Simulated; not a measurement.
# SiO2 (P3_221): H_i (8-fold void), q = −1, part 2 of 2

Wanted: the geometry of H_i (8-fold void) at charge −1 in SiO2 (P3_221), and the states that it brings. We take a cell of 72 host atoms with 1 H put in.

Plane-wave PAW DFT, PBEsol and r2SCAN; relaxation and single points of a defect supercell at fixed charge in a uniform background.

So far. Step 3 (Levels and charges at this geometry): Under PBEsol at the first k-point of a 2×2×2 shifted mesh, the highest filled state is spread over 4 of 73 atoms, and the lowest empty one, 4.37 eV above it, is spread over 64 of 73 atoms.

## 4. Single point, r2SCAN

r2SCAN on the same structure is run to see how far the result rests on the functional, though not on the errors that semilocal functionals share; the sampling changes too, to one point at (¼, ¼, ¼), so differences hold both changes. This run also reports how far each state near the gap is spread.

The sampling is now one point at (¼, ¼, ¼).

qm1.r2scan/input.yaml reads:

```yaml
crystal:
  checkpoint: "../qm1.relax.run"
  host: checkpoint
total_charge: -1
basis:
  ecutwfc: 500
  xc_grid: 2
hamiltonian:
  xc: r2scan
  pseudopotentials: { kind: paw, paw: { folder: soft_1 } }
kpoints:
  mp_grid: { grid: [1, 1, 1], shift: [0.25, 0.25, 0.25] }
scf:
  occupations: { method: fermi_dirac, width: 0.01 }
  max_iter: 60
output:
  forces: true
  eigenvalues: true
  charged_corrections:
    epsilon: [2.49, 2.49, 2.52]
    static_epsilon: [4.63, 4.63, 4.85]
    defect_position: [1.0, 0.173757, 0.416667]
  eigenstates: { localisation: true }
  populations: true
  band_densities: [{ bands: [v1, v1] }, { bands: [c1, c1] }]
  write_density: true
  write_potential: true
  volumetric_format: npy
  elf: true
checkpoint:
  write: "../qm1.r2scan.run"
  compress: false
  write_wavefunctions: false
  write_every: 100000
```

On the command line:

```bash
dft run input.yaml --threads 4 --pin off --max-ram 7536MiB --backend cpu --events-out ev --progress --plain --runs-dir out
```

It took 42 s on 4 threads of Arm Neoverse V1, shared host; peak memory 2.1 GiB.

Under r2SCAN at one point at (¼, ¼, ¼) the largest force component on this structure is 0.26 eV/Å, so it isn't at rest in these settings.

Under r2SCAN at one point at (¼, ¼, ¼), the highest filled state is spread over 3 of 73 atoms, and the lowest empty one, 5.08 eV above it, is spread over 63 of 73 atoms.

Smooth density of the highest filled band in the ab plane at fractional z = 0.417, through the centre, with atoms of O and H within 0.45 Å of it.

Ten steps, logarithmic in the rise over the least value, from '_' (0.00 Å⁻³) to '@' (0.73 Å⁻³), each cell a mean:
```
________________....________________________....________
____________________________________________....________
________________________________________....____________
________________________________________________________
________________________________________________________
________________________________________________________
________________________________________________________
________________________________________________________
________________________________________________________
____________________......______________________________
__________________::----::..____________________________
__________________++**==::..____________________________
____________::--==####==..______________________________
__________..==####++--..________________________________
__________..==**++______________________________________
..::------....::..______________________________________
--==******==..________________________________________..
++##%%%%##++..______________________________________..--
##@@@@%%**--..____....____________________________..::==
##%%%%**----==::--::..____________________________..--++
****++::--**======::..____________________________::--++
----....====::----::______________________________..::--
..____..::....::..__________________________________....
________________________________________________________
```
Columns run along a (9.9 Å), rows up along b (9.9 Å). Atoms in or near the plane, at fractional coordinates: O at (0.31, 0.44), O at (0.22, 0.14), O at (0.30, 0.93), O at (0.20, 0.64), O at (0.80, 0.43), O at (0.71, 0.14), O at (0.79, 0.92), O at (0.71, 0.63), H at (0.06, 0.22).

## 5. A variation

The same structure is run with another model, to see what that does to the forces and levels; the change is named below.

qm1.try0/input.yaml reads:

```yaml
crystal:
  lattice:
    - [9.89647401, 0.0, 0.0]
    - [-4.94823701, 8.5705979, 0.0]
    - [0.0, 0.0, 10.88248217]
  atoms:
    - { symbol: Si, position: [0.00254175, 0.24223668, 0.1656925] }
    - { symbol: Si, position: [0.2654644, 0.26390547, 0.00261891] }
[... 1 atom line left out ...]
    - { symbol: O, position: [0.07566295, 0.38503022, 0.26219496] }
    - { symbol: O, position: [0.3067902, 0.44303737, 0.43327883] }
[... 1 atom line left out ...]
    - { symbol: O, position: [0.22426863, 0.13728746, 0.38142038] }
[... 3 atom lines left out ...]
    - { symbol: Si, position: [0.22203484, 0.25872649, 0.4877733] }
[... 3 atom lines left out ...]
    - { symbol: O, position: [0.14325863, 0.22158785, 0.63192234] }
[... 23 atom lines left out ...]
    - { symbol: Si, position: [0.74098173, 0.00647428, 0.3362906] }
[... 3 atom lines left out ...]
    - { symbol: O, position: [0.71290445, 0.1373708, 0.40035358] }
[... 1 atom line left out ...]
    - { symbol: O, position: [0.87114756, 0.08147412, 0.22864598] }
[... 7 atom lines left out ...]
    - { symbol: O, position: [0.9159393, 0.299593, 0.58065461] }
[... 5 atom lines left out ...]
    - { symbol: O, position: [0.78938813, 0.92170706, 0.44040951] }
[... 13 atom lines left out ...]
    - { symbol: H, position: [1.06093412, 0.21773951, 0.43805467] }
  host:
    repeats: [2, 2, 2]
    atoms:
      - { symbol: Si, position: [0.0, 0.47026278, 0.33333333] }
      - { symbol: Si, position: [0.52973722, 0.52973722, 0.0] }
      # ... 7 more atoms of the perfect host
total_charge: -1
basis:
  ecutwfc: 420
  xc_grid: 2
hamiltonian:
  xc: r2scan
  pseudopotentials: { kind: paw, paw: { folder: soft_1 } }
kpoints:
  mp_grid: { grid: [1, 1, 1], shift: [0.25, 0.25, 0.25] }
scf:
  occupations: { method: fixed }
  mixing: { preconditioner: resta }
  max_iter: 60
output:
  forces: true
  eigenvalues: true
  charged_corrections:
    epsilon: [2.49, 2.49, 2.52]
    static_epsilon: [4.63, 4.63, 4.85]
    defect_position: [1.0, 0.173757, 0.416667]
```

It took 30 s on 4 threads; peak memory 1.7 GiB; 1.9 min of CPU time.

The change under test: scf.mixing.preconditioner = "resta" and hamiltonian.xc = "r2scan" (was "pbesol"). Keys that steer the run, such as step limits, occupations and the start, can differ too, as the input shows.

With another functional, other potentials or another cell content the total energies don't compare. The largest force component is 0.260 eV/Å, against 0.014 at the end of the first run.

## 6. What came out

* charge: −1
* total moment: none, the run has no spin polarisation
* energy gained in the first finished relaxation of this state as set up: 5.69 eV, from the start as set up
* largest displacement from the places given at the start (PBEsol): 0.59 Å
* neighbours of H73 (PBEsol): Si 1.53, O 2.22, O 2.26, O 2.34, O 2.49, O 2.51 Å
* highest filled state at the first k-point (PBEsol, 2×2×2 shifted mesh): spread over 4 of 73 atoms
* lowest empty state at the first k-point (PBEsol, 2×2×2 shifted mesh): 4.37 eV above it, spread over 64 of 73 atoms
* highest filled state at the first k-point (r2SCAN, one point at (¼, ¼, ¼)): spread over 3 of 73 atoms
* lowest empty state at the first k-point (r2SCAN, one point at (¼, ¼, ¼)): 5.08 eV above it, spread over 63 of 73 atoms

What this shows: At charge −1 the cell relaxes by 5.69 eV from its start (a figure that depends in part on that start) in its first finished relaxation; after the last one (PBEsol) atoms stand up to 0.59 Å from the places given at the start; at the first k-point (PBEsol, 2×2×2 shifted mesh) the highest filled state is spread over 4 of 73 atoms and the lowest empty one lies 4.37 eV above it. The energy fell by 5.690 eV from the randomly displaced start; against the sites as typed, H73 ends farthest off, by 0.59 Å, once the mean shift is taken out. Keep in mind (PBEsol results): PBEsol makes the gap too small and tends to spread out bound carriers.

[Logs are printed without paths, hosts, clocks, repeated set-up lines and the standing remarks that a program may print on its own settings, such as how far it seeks lower states.]

[Hosts, paths, dates, database ids (printed as entryN), source tags and the programs' standing remarks are cut or masked in the printed files.]

[A defect's name tells the site on which it was built; relaxed atoms can leave that site.]

[For some hosts the program warned that the k-mesh of the response run may be too coarse for force constants and the static dielectric constant; such warnings are not shown here.]
